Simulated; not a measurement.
## Charge state +1 of V_Mg in LiMgVO4 (Cmcm)

One charge state (+1) of a vacancy in LiMgVO4 (Cmcm), run in a cell of 56 host atoms with 1 Mg taken out.

Method: plane-wave PAW DFT, PBEsol; relaxation and single points of a defect supercell at fixed charge in a uniform background.

### 1. Starting point

The cell holds 55 atoms: 8 Li, 7 Mg, 8 V and 32 O. Its edges and angles: a = 10.594 Å, b = 8.385 Å, c = 10.248 Å, α = 68.5°, β = 47.4°, γ = 64.1°. It derives from LiMgVO4 (space group Cmcm). Nearest the centre at fractional (0.250, 0.750, 0.750): O25 at 2.08 Å, O41 at 2.08 Å, O33 at 2.12 Å, O51 at 2.12 Å, O47 at 2.12 Å, O29 at 2.12 Å, Mg12 at 3.11 Å, Mg9 at 3.11 Å. The cell carries charge +1.

Known beforehand: the electronic dielectric constant, (3.63, 3.69, 3.60), and the static one, (12.15, 8.58, 7.38), from a response run on this crystal (DFPT, PBEsol) at that run's own cell.

The cell's shortest repeat is 8.4 Å.

The total moment is held at 1 μB.

### 2. Relaxing the atoms, PBEsol

Random displacements of about 0.05 Å break the site symmetry at the start, so that the relaxation can reach a distorted minimum if there is one. Forces are taken at one point at (¼, ¼, ¼). The cell holds 1 electron fewer than the neutral one, with a uniform background that keeps it neutral on the whole. The electron count is odd, so at least one spin is unpaired; this run locks the moment at 1 μB.

A first try with fixed occupations did not converge (176 cycles in all, 4.7 min). This run has a Fermi–Dirac width of 0.01 eV.

qp1_M1.relax_smeared/input.yaml reads:

```yaml
crystal:
  lattice:
    - [0.0, 8.5717248, 6.22503206]
    - [5.61714234, 0.0, 6.22503206]
    - [5.61714234, 8.5717248, 0.0]
  atoms:
    - { symbol: Li, position: [0.4561773, 0.2938227, 0.2061773] }
    - { symbol: Li, position: [0.4561773, 0.2938227, 0.7061773] }
    - { symbol: Li, position: [0.9561773, 0.7938227, 0.2061773] }
    - { symbol: Li, position: [0.9561773, 0.7938227, 0.7061773] }
    - { symbol: Li, position: [0.0438227, 0.2061773, 0.2938227] }
    - { symbol: Li, position: [0.0438227, 0.2061773, 0.7938227] }
    - { symbol: Li, position: [0.5438227, 0.7061773, 0.2938227] }
    - { symbol: Li, position: [0.5438227, 0.7061773, 0.7938227] }
    - { symbol: Mg, position: [0.0, 0.5, 0.0] }
    - { symbol: Mg, position: [0.0, 0.5, 0.5] }
    - { symbol: Mg, position: [0.5, 0.0, 0.0] }
    - { symbol: Mg, position: [0.5, 0.0, 0.5] }
    - { symbol: Mg, position: [0.25, 0.75, 0.25] }
    - { symbol: Mg, position: [0.25, 0.75, 0.75] }
    - { symbol: Mg, position: [0.75, 0.25, 0.25] }
    - { symbol: Mg, position: [0.75, 0.25, 0.75] }
    - { symbol: V, position: [0.30234376, 0.44765624, 0.05234376] }
    - { symbol: V, position: [0.30234376, 0.44765624, 0.55234376] }
    - { symbol: V, position: [0.80234376, 0.94765624, 0.05234376] }
    - { symbol: V, position: [0.80234376, 0.94765624, 0.55234376] }
    - { symbol: V, position: [0.19765624, 0.05234376, 0.44765624] }
    - { symbol: V, position: [0.19765624, 0.05234376, 0.94765624] }
    - { symbol: V, position: [0.69765624, 0.55234376, 0.44765624] }
    - { symbol: V, position: [0.69765624, 0.55234376, 0.94765624] }
    - { symbol: O, position: [0.35567399, 0.61446977, 0.38553023] }
    - { symbol: O, position: [0.35567399, 0.61446977, 0.88553023] }
    - { symbol: O, position: [0.85567399, 0.11446977, 0.38553023] }
    - { symbol: O, position: [0.85567399, 0.11446977, 0.88553023] }
    - { symbol: O, position: [0.25754378, 0.99245622, 0.26235582] }
    - { symbol: O, position: [0.25754378, 0.99245622, 0.76235582] }
    - { symbol: O, position: [0.75754378, 0.49245622, 0.26235582] }
    - { symbol: O, position: [0.75754378, 0.49245622, 0.76235582] }
    - { symbol: O, position: [0.24245622, 0.50754378, 0.23764418] }
    - { symbol: O, position: [0.24245622, 0.50754378, 0.73764418] }
    - { symbol: O, position: [0.74245622, 0.00754378, 0.23764418] }
    - { symbol: O, position: [0.74245622, 0.00754378, 0.73764418] }
    - { symbol: O, position: [0.36446977, 0.10567399, 0.39432601] }
    - { symbol: O, position: [0.36446977, 0.10567399, 0.89432601] }
    - { symbol: O, position: [0.86446977, 0.60567399, 0.39432601] }
    - { symbol: O, position: [0.86446977, 0.60567399, 0.89432601] }
    - { symbol: O, position: [0.14432601, 0.88553023, 0.11446977] }
    - { symbol: O, position: [0.14432601, 0.88553023, 0.61446977] }
    - { symbol: O, position: [0.64432601, 0.38553023, 0.11446977] }
    - { symbol: O, position: [0.64432601, 0.38553023, 0.61446977] }
    - { symbol: O, position: [0.48764418, 0.26235582, 0.49245622] }
    - { symbol: O, position: [0.48764418, 0.26235582, 0.99245622] }
    - { symbol: O, position: [0.98764418, 0.76235582, 0.49245622] }
    - { symbol: O, position: [0.98764418, 0.76235582, 0.99245622] }
    - { symbol: O, position: [0.01235582, 0.23764418, 0.00754378] }
    - { symbol: O, position: [0.01235582, 0.23764418, 0.50754378] }
    - { symbol: O, position: [0.51235582, 0.73764418, 0.00754378] }
    - { symbol: O, position: [0.51235582, 0.73764418, 0.50754378] }
    - { symbol: O, position: [0.13553023, 0.39432601, 0.10567399] }
    - { symbol: O, position: [0.13553023, 0.39432601, 0.60567399] }
    - { symbol: O, position: [0.63553023, 0.89432601, 0.10567399] }
    - { symbol: O, position: [0.63553023, 0.89432601, 0.60567399] }
  supercell: [1, 1, 1]
  defects: [{ vacancy: 13 }]
total_charge: 1
basis:
  ecutwfc: 420
  xc_grid: 2
hamiltonian:
  xc: pbesol
kpoints:
  mp_grid: { grid: [1, 1, 1], shift: [0.25, 0.25, 0.25] }
magnetization:
  spin_polarized: true
  initial_magnetization: 1
  spin_locking: { lock_magnetization: hard }
scf:
  occupations: { method: fermi_dirac, width: 0.01 }
  max_iter: 100
output:
  forces: true
  charged_corrections: { epsilon: [3.63, 3.69, 3.6], static_epsilon: [12.15, 8.58, 7.38] }
relax:
  f_tol: 0.02
  max_steps: 80
  random_displacement: { amplitude: 0.05, seed: 6124 }
checkpoint:
  write: "../qp1_M1.relax_smeared.run"
  compress: false
  write_wavefunctions: true
  write_every: 100000
```

Run with:

```
dft run input.yaml --threads 4 --pin off --max-ram 7536MiB --backend cpu --events-out ev --progress --plain --runs-dir out
```

Numbers of over 12 decimals in the logs are rounded to 6 here.

What it wrote:

```text
[... repeated set-up lines and file paths are left out, and long positions are rounded to six places ...]
Engine: dft, aarch64-unknown-linux-gnu
Pseudopotentials: kind: paw
Pseudopotential: Li, paw, valence charge 3, recommended cutoff 420 eV (normal), Li.paw
Pseudopotential: Mg, paw, valence charge 10, recommended cutoff 420 eV (normal), Mg.paw
Pseudopotential: V, paw, valence charge 13, recommended cutoff 420 eV (normal), V.paw
Pseudopotential: O, paw, valence charge 6, recommended cutoff 420 eV (normal), O.paw
Functional definition: PBEsol
  exchange = pbesol_x
  correlation = pbesol_c
Crystal: 55 atoms, lattice volume = 599.453 Å³
Basis set: ecut = 420 eV, 11639 PW (Γ), exchange–correlation on 144×120×144 points (8 copies of the dense FFT grid, shifted against one another)
Bands: 250, of which v1, the nominal top of the filled ones, is band 195 counted from 1 (194 counted from 0)
Symmetry: 1 space group operations
k-points: 1
Non-local potential: Li, projectors of the file, l = 0: 3, l = 1: 2, l = 2: 1
Non-local potential: Mg, projectors of the file, l = 0: 3, l = 1: 2, l = 2: 1
Non-local potential: V, projectors of the file, l = 0: 3, l = 1: 2, l = 2: 3, l = 3: 1
Non-local potential: O, projectors of the file, l = 0: 2, l = 1: 2, l = 2: 1
PAW form: soft (Blöchl's): semilocal exchange-correlation on the pseudo side does not see the compensation charge
PAW frozen core: Mg, regenerated for the run's functional, and the local potential with it (the file was generated under x = pbe(κ = 0.804, μ = 0.219515), c = pbe(β = 0.066725))
PAW frozen core: V, regenerated for the run's functional, and the local potential with it (the file was generated under x = pbe(κ = 0.804, μ = 0.219515), c = pbe(β = 0.066725))
PAW frozen core: O, regenerated for the run's functional, and the local potential with it (the file was generated under x = pbe(κ = 0.804, μ = 0.219515), c = pbe(β = 0.066725))
PAW one-centre angular grid: Li, 110 points (default); XC on 64 Gauss nodes
PAW one-centre angular grid: Mg, 110 points (default); XC on 64 Gauss nodes
PAW one-centre angular grid: V, 590 points (default); XC on 64 Gauss nodes
PAW one-centre angular grid: O, 110 points (default); XC on 64 Gauss nodes
Initial density: superposition of atomic densities (chi_scale 0.1, normalization cell, long waves kept (reshape's long-wave potential 0.36 eV rms))
Starting moments: Σ|m| = 1 μB on 55 of 55 sites
Initial wavefunctions: pseudopotential atomic-orbital guess
Functional: x = pbesol(κ = 0.804, μ = 0.123457), c = pbesol(β = 0.046)
SCF iter   1: F=—  HF=-56017.534360 eV  |F-HF|=—  |Δ(HF+E_count)|=         —  Δρ=4.11e-2 (↑3.88e-2 ↓4.11e-2)  dr2=4.08e1  dr2_m=6.47e-2  M=1.000 μB ∫|m|=1.034 μB  β_m=0.30  ethr=3.10e-3  ⟨swp⟩=5.0  Hψ=1886  notcnv=0  defer=44
preconditioner: auto → Resta (q_TF=auto, 2.539 Å⁻¹)  ε∞=5.6  [insulator: Δε(μ)=0.076 eV  Ē_g=11.268 eV  σ=0.010 eV  W_gap=0.96  n_scr=174 (ndim 8)  ℏωp=24.1 eV  f_vac=0.002  D(μ)=4.22/eV (n_scr^D=14)  ε∞_Penn≈5.6]
spin=Collinear: Resta preconditioning applied to the charge; magnetization (m = ρ↑ − ρ↓) channel mixes plain (no charge-response kernel on spin).
SCF iter   2: F=—  HF=-56051.306048 eV  |F-HF|=—  |Δ(HF+E_count)|=    3.38e1  Δρ=2.63e-2 (↑2.47e-2 ↓2.63e-2)  dr2=1.73e1  dr2_m=4.66e-2  M=1.000 μB ∫|m|=1.079 μB  β_m=0.53  ethr=3.10e-3  ⟨swp⟩=3.0  Hψ=964  notcnv=0  defer=98
SCF iter   3: F=—  HF=-56090.991053 eV  |F-HF|=—  |Δ(HF+E_count)|=    3.97e1  Δρ=8.66e-3 (↑8.50e-3 ↓8.66e-3)  dr2=1.90e0  dr2_m=1.70e-2  M=1.000 μB ∫|m|=1.372 μB  β_m=0.67  ethr=3.10e-3  ⟨swp⟩=2.0  Hψ=899  notcnv=0  defer=93
SCF iter   4: F=—  HF=-56092.999085 eV  |F-HF|=—  |Δ(HF+E_count)|=    2.01e0  Δρ=3.68e-3 (↑3.68e-3 ↓3.52e-3)  dr2=2.92e-1  dr2_m=1.62e-2  M=1.000 μB ∫|m|=1.809 μB  β_m=0.82  ethr=4.87e-4  ⟨swp⟩=2.5  Hψ=762  notcnv=0  defer=87
SCF iter   5: F=—  HF=-56093.111531 eV  |F-HF|=—  |Δ(HF+E_count)|=         —  Δρ=2.04e-3 (↑1.83e-3 ↓2.04e-3)  dr2=2.54e-2  dr2_m=1.40e-2  M=1.000 μB ∫|m|=2.269 μB  β_m=0.82  ethr=7.50e-5  ⟨swp⟩=5.5  Hψ=842  notcnv=0  defer=87
Mixer restart at iter 5: flushing history
SCF iter   6: F=—  HF=-56093.126382 eV  |F-HF|=—  |Δ(HF+E_count)|=   1.49e-2  Δρ=1.10e-3 (↑1.10e-3 ↓9.13e-4)  dr2=5.86e-3  dr2_m=4.13e-3  M=1.000 μB ∫|m|=2.374 μB  β_m=0.91  ethr=6.53e-6  ⟨swp⟩=4.5  Hψ=948  notcnv=0  defer=88
SCF iter   7: F=—  HF=-56093.128187 eV  |F-HF|=—  |Δ(HF+E_count)|=   1.81e-3  Δρ=5.99e-4 (↑5.51e-4 ↓5.99e-4)  dr2=2.27e-3  dr2_m=1.30e-3  M=1.000 μB ∫|m|=2.430 μB  β_m=0.96  ethr=1.51e-6  ⟨swp⟩=4.5  Hψ=900  notcnv=0  defer=88
SCF iter   8: F=—  HF=-56093.128344 eV  |F-HF|=—  |Δ(HF+E_count)|=   1.57e-4  Δρ=2.46e-4 (↑2.38e-4 ↓2.46e-4)  dr2=6.12e-4  dr2_m=1.87e-4  M=1.000 μB ∫|m|=2.472 μB  β_m=0.98  ethr=5.84e-7  ⟨swp⟩=2.0  Hψ=925  notcnv=0  defer=92
SCF iter   9: F=—  HF=-56093.128484 eV  |F-HF|=—  |Δ(HF+E_count)|=   1.41e-4  Δρ=1.45e-4 (↑1.45e-4 ↓1.23e-4)  dr2=1.10e-4  dr2_m=6.19e-5  M=1.000 μB ∫|m|=2.475 μB  β_m=0.99  ethr=1.57e-7  ⟨swp⟩=2.0  Hψ=896  notcnv=0  defer=92
SCF iter  10: F=—  HF=-56093.128480 eV  |F-HF|=—  |Δ(HF+E_count)|=   3.96e-6  Δρ=6.32e-5 (↑5.62e-5 ↓6.32e-5)  dr2=3.70e-5  dr2_m=1.11e-5  M=1.000 μB ∫|m|=2.479 μB  β_m=0.99  ethr=2.83e-8  ⟨swp⟩=2.0  Hψ=878  notcnv=0  defer=92
SCF iter  11: F=—  HF=-56093.128487 eV  |F-HF|=—  |Δ(HF+E_count)|=   6.40e-6  Δρ=3.42e-5 (↑3.42e-5 ↓3.14e-5)  dr2=4.93e-6  dr2_m=4.50e-6  M=1.000 μB ∫|m|=2.483 μB  β_m=1.00  ethr=9.50e-9  ⟨swp⟩=2.0  Hψ=798  notcnv=0  defer=92
SCF iter  12: F=—  HF=-56093.128488 eV  |F-HF|=—  |Δ(HF+E_count)|=   1.39e-6  Δρ=1.72e-5 (↑1.71e-5 ↓1.72e-5)  dr2=1.23e-6  dr2_m=1.23e-6  M=1.000 μB ∫|m|=2.484 μB  β_m=1.00  ethr=1.27e-9  ⟨swp⟩=2.0  Hψ=889  notcnv=0  defer=92
SCF iter  13: F=—  HF=-56093.128488 eV  |F-HF|=—  |Δ(HF+E_count)|=   1.30e-7  Δρ=9.15e-6 (↑8.31e-6 ↓9.15e-6)  dr2=5.85e-7  dr2_m=2.67e-7  M=1.000 μB ∫|m|=2.485 μB  β_m=1.00  ethr=3.17e-10  ⟨swp⟩=2.0  Hψ=891  notcnv=0  defer=92
SCF iter  14: F=-56093.128487 eV  HF=-56093.128488 eV  |F-HF|=1.12e-6  |Δ(HF+E_count)|=   1.66e-7  Δρ=8.42e-6 (↑8.42e-6 ↓6.61e-6)  dr2=1.25e-6  dr2_m=9.90e-8  M=1.000 μB ∫|m|=2.486 μB  ethr=1.50e-10  ⟨swp⟩=1.0  Hψ=1372  notcnv=0
SCF 1 converged in 14 iterations: F = -56093.128487 eV  dr2 = 1.25e-6
  greatest PAW one-centre occupation: 1.000 electrons in one spin orbital (limit 2), on the Mg atom at site 8 (counted from 0), in its partial waves of l = 0
relax step   1: F+E_penalty+E_count = -56093.12848692 eV  Δ(F+E_penalty+E_count) = +0.000e0 eV  max|allowed force component| = 2.938e0 eV/Å  Δτ_max = 0.0000 Å  (14 SCF iters, dr2 threshold 1.00e-5 eV, accepted)
[...]
relax step   6: F+E_penalty+E_count = -56094.59425302 eV  Δ(F+E_penalty+E_count) = -4.082e-3 eV  max|allowed force component| = 4.391e-2 eV/Å  Δτ_max = 0.0125 Å  (8 SCF iters, dr2 threshold 6.41e-7 eV, accepted)
relax step   7: F+E_penalty+E_count = -56094.59513755 eV  Δ(F+E_penalty+E_count) = -8.845e-4 eV  max|allowed force component| = 2.206e-2 eV/Å  Δτ_max = 0.0091 Å  (8 SCF iters, accepted)
SCF iter   1: F=—  HF=-56094.594468 eV  |F-HF|=—  |Δ(HF+E_count)|=         —  Δρ=2.23e-4 (↑2.13e-4 ↓2.23e-4)  dr2=4.13e-4  dr2_m=9.57e-5  M=1.000 μB ∫|m|=3.174 μB  β_m=0.65  ethr=1.18e-6  ⟨swp⟩=4.0  Hψ=1100  notcnv=0  defer=76
SCF iter   2: F=—  HF=-56094.595353 eV  |F-HF|=—  |Δ(HF+E_count)|=   8.85e-4  Δρ=9.50e-5 (↑9.50e-5 ↓9.21e-5)  dr2=9.02e-5  dr2_m=2.04e-5  M=1.000 μB ∫|m|=3.174 μB  β_m=0.65  ethr=1.06e-7  ⟨swp⟩=2.5  Hψ=732  notcnv=0  defer=76
SCF iter   3: F=—  HF=-56094.595354 eV  |F-HF|=—  |Δ(HF+E_count)|=   1.35e-6  Δρ=2.40e-5 (↑2.25e-5 ↓2.40e-5)  dr2=9.99e-6  dr2_m=1.06e-6  M=1.000 μB ∫|m|=3.175 μB  β_m=0.73  ethr=2.32e-8  ⟨swp⟩=2.0  Hψ=782  notcnv=0  defer=76
SCF iter   4: F=—  HF=-56094.595355 eV  |F-HF|=—  |Δ(HF+E_count)|=   1.23e-6  Δρ=1.12e-5 (↑1.07e-5 ↓1.12e-5)  dr2=1.95e-6  dr2_m=2.61e-7  M=1.000 μB ∫|m|=3.175 μB  β_m=0.87  ethr=2.57e-9  ⟨swp⟩=2.0  Hψ=758  notcnv=0  defer=76
SCF iter   5: F=—  HF=-56094.595356 eV  |F-HF|=—  |Δ(HF+E_count)|=   7.20e-7  Δρ=4.12e-6 (↑4.12e-6 ↓3.76e-6)  dr2=2.73e-7  dr2_m=2.53e-8  M=1.000 μB ∫|m|=3.175 μB  β_m=0.93  ethr=5.02e-10  ⟨swp⟩=2.0  Hψ=752  notcnv=0  defer=76
SCF iter   6: F=—  HF=-56094.595356 eV  |F-HF|=—  |Δ(HF+E_count)|=   4.25e-8  Δρ=2.06e-6 (↑1.41e-6 ↓2.06e-6)  dr2=6.05e-8  dr2_m=5.36e-9  M=1.000 μB ∫|m|=3.175 μB  β_m=0.97  ethr=7.02e-11  ⟨swp⟩=2.0  Hψ=722  notcnv=0  defer=76
SCF iter   7: F=—  HF=-56094.595356 eV  |F-HF|=—  |Δ(HF+E_count)|=   2.89e-8  Δρ=4.15e-6 (↑1.89e-6 ↓4.15e-6)  dr2=2.24e-7  dr2_m=1.59e-8  M=1.000 μB ∫|m|=3.175 μB  β_m=0.89  ethr=1.55e-11  ⟨swp⟩=2.0  Hψ=786  notcnv=0  defer=76
SCF iter   8: F=-56094.595356 eV  HF=-56094.595356 eV  |F-HF|=1.24e-8  |Δ(HF+E_count)|=   1.39e-8  Δρ=9.34e-7 (↑6.17e-7 ↓9.34e-7)  dr2=1.50e-8  dr2_m=7.68e-10  M=1.000 μB ∫|m|=3.175 μB  ethr=1.55e-11  ⟨swp⟩=1.0  Hψ=1150  notcnv=0
the starting moments were not kept: 3 of 55 ended reversed and 0 kept their direction, counting a site from 0.1 of the cell's largest site moment. [...]
SCF 8 converged in 8 iterations: F = -56094.595356 eV  dr2 = 1.50e-8
relax step   8: F+E_penalty+E_count = -56094.59535605 eV  Δ(F+E_penalty+E_count) = -2.185e-4 eV  max|allowed force component| = 9.256e-3 eV/Å  Δτ_max = 0.0056 Å  (8 SCF iters, accepted)
NSCF: frozen V_eff on 1 k-points
the band table was solved once a step of the walk had ended and its energy, with any forces and stress, was formed, with the checks that follow a solve (1877 applications of the Hamiltonian). They found nothing against the state; [...]
SCF converged after 8 iterations
Stability checked in part: among states of this total moment the steps that led to this state did not find it unstable. No probe was made; neither looks for a lower state of another moment (fixed_total_moment; see scf.lower_state_search)
Magnetization: 1.0000 μB (195.0000 up, 194.0000 down)
Absolute magnetization: 3.1844 μB (∫|ρ↑−ρ↓|, with the PAW one-centre terms)
Spin contamination: 0.8529 ħ² per cell (⟨S²⟩ above its minimum at these occupations)
Per-site moments (μB) at R_I (Å): [(-0.000298468, 0.783545), (4.419756590321496e-5, 0.792096), (5.722027351530815e-5, 0.792243), [... 52 left out ...]
Free energy (F): -56094.595356 eV
Harris-Foulkes:  -56094.595356 eV  (|F-HF|=1.24e-8)
Internal energy: -56094.595353 eV  (E = F + TS)
E sigma→0 (E₀):  -56094.595355 eV
Entropy (-TS):   -0.000003 eV (-0.000 meV/atom)
Fermi energy:    4.704817 (↑ 4.783470, ↓ 4.702050) eV
--- Per-component energies (eV) ---
  E_band       = -5669.605247
  E_kinetic    = 8988.603114
  E_local      = -35864.472880  (includes V_loc(G=0)·N_el)
  E_nonlocal   = 1557.824619
  E_hartree    = 13640.545491
  E_xc         = -3646.827085
  E_vxc        = -4672.356215  (∫ρ·V_xc dr)
  E_paw        = -15664.932966  (= ΣΔE_a)
  E_vpaw       = -2960.378847  (= ΣTr[D̂ρ^β])
  E_aug_tail   = 0.080513  (compensation charges beyond the density's cutoff)
  E_ewald      = -25108.154842
  E_core_change = 2.738682  (= ΣΔE_core)
  E_smearing   = -0.000003  (= −TS)
  E_closure    = 0.000000  (closes the sum)
  E_deformation_potential = 15.270058  (in the stress; not in F)
  Σ components = -56094.595356   (vs F -56094.595356, Δ=0.00e0)
--- Forces (eV/Å), atoms counted from 1 ---
  atom   1  Li     0.00029537    -0.00051190    -0.00124359
  atom   2  Li    -0.00013174     0.00021260    -0.00110570
  [... 1 atom left out ...]
  atom   4  Li     0.00059097     0.00205081     0.00120511
  [... 3 atoms left out ...]
  atom   8  Li     0.00284666     0.00069479    -0.00169360
  atom   9  Mg    -0.00085238     0.00179553     0.00047823
  [... 2 atoms left out ...]
  atom  12  Mg    -0.00075696     0.00111681    -0.00016649
  [... 12 atoms left out ...]
  atom  25  O     -0.00406046    -0.00083233    -0.00110045
  [... 3 atoms left out ...]
  atom  29  O      0.00102411     0.00028179    -0.00072810
  [... 3 atoms left out ...]
  atom  33  O     -0.00140155    -0.00138785    -0.00004974
  [... 7 atoms left out ...]
  atom  41  O      0.00387925    -0.00323356     0.00575954
  [... 5 atoms left out ...]
  atom  47  O     -0.00000837     0.00024924     0.00122616
  [... 3 atoms left out ...]
  atom  51  O     -0.00068100    -0.00171085    -0.00081956
  [... 4 atoms left out ...]
  max |Σ_I F_I| component: 1.88e-5 eV/Å
--- Charged-cell corrections in eV (Makov–Payne, q = +1.000 e, ε = [12.150, 8.580, 7.380]) ---
  F (periodic)     = -56094.595356  (uncorrected; the corrections below are reported, never added to it)
  E_corr1          = +0.266744  (monopole, q²α_M/2ε̄L, of the cell on which ε is isotropic)
  F Makov-Payne    = -56094.328612  (F + E_corr1; no measured alignment; for a localised charge, not one spread in a band: unchecked)
  no potential alignment in this run, which stands beside a crystal: run the host's input off dft write-host-input, and read the two finished runs by dft place-levels (neither reads a slab, a wire or a sheet, whose cell leaves a vacuum)
--- Band table (eV) ---
  k-point 0 ↑: bands = ["-67.1643", "-67.1508", "-67.0099", "-67.0021", [... 242 left out ...] "14.7433", "14.8249", "14.9899", "15.0577"]
  k-point 0 ↓: bands = ["-67.1644", "-67.1508", "-67.0102", "-67.0024", [... 242 left out ...] "14.7591", "14.8402", "15.0016", "15.0685"]
--- Relaxed structure (8 steps of the walk, 8 accepted, 0 SCFs on fresh bases) ---
  F+E_penalty+E_count = -56094.59535605 eV   max|allowed force component| = 9.256e-3 eV/Å
  atoms:
    - { symbol: Li, position: [0.458729, 0.288657, 0.210162] }
    - { symbol: Li, position: [0.454256, 0.296256, 0.705587] }
    [... 1 atom left out ...]
    - { symbol: Li, position: [0.952380, 0.789830, 0.709689] }
    [... 3 atoms left out ...]
    - { symbol: Li, position: [0.548249, 0.710822, 0.789711] }
    - { symbol: Mg, position: [0.004982, 0.501609, -0.001457] }
    [... 2 atoms left out ...]
    - { symbol: Mg, position: [0.494992, -0.001407, 0.501461] }
    [... 12 atoms left out ...]
    - { symbol: O, position: [0.369776, 0.610939, 0.888828] }
    [... 3 atoms left out ...]
    - { symbol: O, position: [0.261849, 1.020527, 0.755701] }
    [... 3 atoms left out ...]
    - { symbol: O, position: [0.237628, 0.479933, 0.743476] }
    [... 7 atoms left out ...]
    - { symbol: O, position: [0.134626, 0.886191, 0.606377] }
    [... 5 atoms left out ...]
    - { symbol: O, position: [0.962263, 0.756415, 1.018965] }
    [... 3 atoms left out ...]
    - { symbol: O, position: [0.537616, 0.743946, 0.481045] }
    [... 4 atoms left out ...]
```

Elapsed: 2.9 min, on 4 threads of Arm Neoverse V1, shared host; peak memory 2 GiB; 11 min of CPU time.

The steps of the relaxation:

```tsv
step	energy less that of the first step (eV)	largest force component (eV/Å)
1	0.0000	2.9378
2	-0.8796	2.1368
3	-1.3382	0.6261
4	-1.4176	0.4251
5	-1.4617	0.1012
6	-1.4658	0.0439
7	-1.4667	0.0221
8	-1.4669	0.0093
```

The atoms that moved most (Å, from the sites as typed, ahead of the random displacement):

```tsv
atom	dx	dy	dz	length
O33	-0.121	0.009	-0.203	0.237
O29	0.121	-0.019	0.201	0.235
O47	0.117	0.011	-0.196	0.228
O51	-0.112	-0.010	0.196	0.226
O43	0.174	-0.004	-0.021	0.175
O40	-0.173	-0.011	-0.017	0.174
O24	0.169	0.004	0.016	0.170
O41	-0.041	-0.152	-0.057	0.167
```

The largest force component ends at 0.0093 eV/Å, within the tolerance of 0.02 eV/Å. The energy fell by 1.47 eV, counted from the randomly displaced start.

Neighbours of the ideal centre at the end:

```tsv
atom	distance (Å)
O25	2.220
O41	2.224
O51	2.342
O47	2.342
O29	2.349
O33	2.352
Mg9	3.072
Mg12	3.073
```

[end of part 1 of 2]

[Logs are printed without paths, hosts, clocks, repeated set-up lines and the standing remarks that a program may print on its own settings, such as how far it seeks lower states.]

[Hosts, paths, dates, database ids (printed as entryN), source tags and the programs' standing remarks are cut or masked in the printed files.]

[A defect's name tells the site on which it was built; relaxed atoms can leave that site.]

[For some hosts the program warned that the k-mesh of the response run may be too coarse for force constants and the static dielectric constant; such warnings are not shown here.]
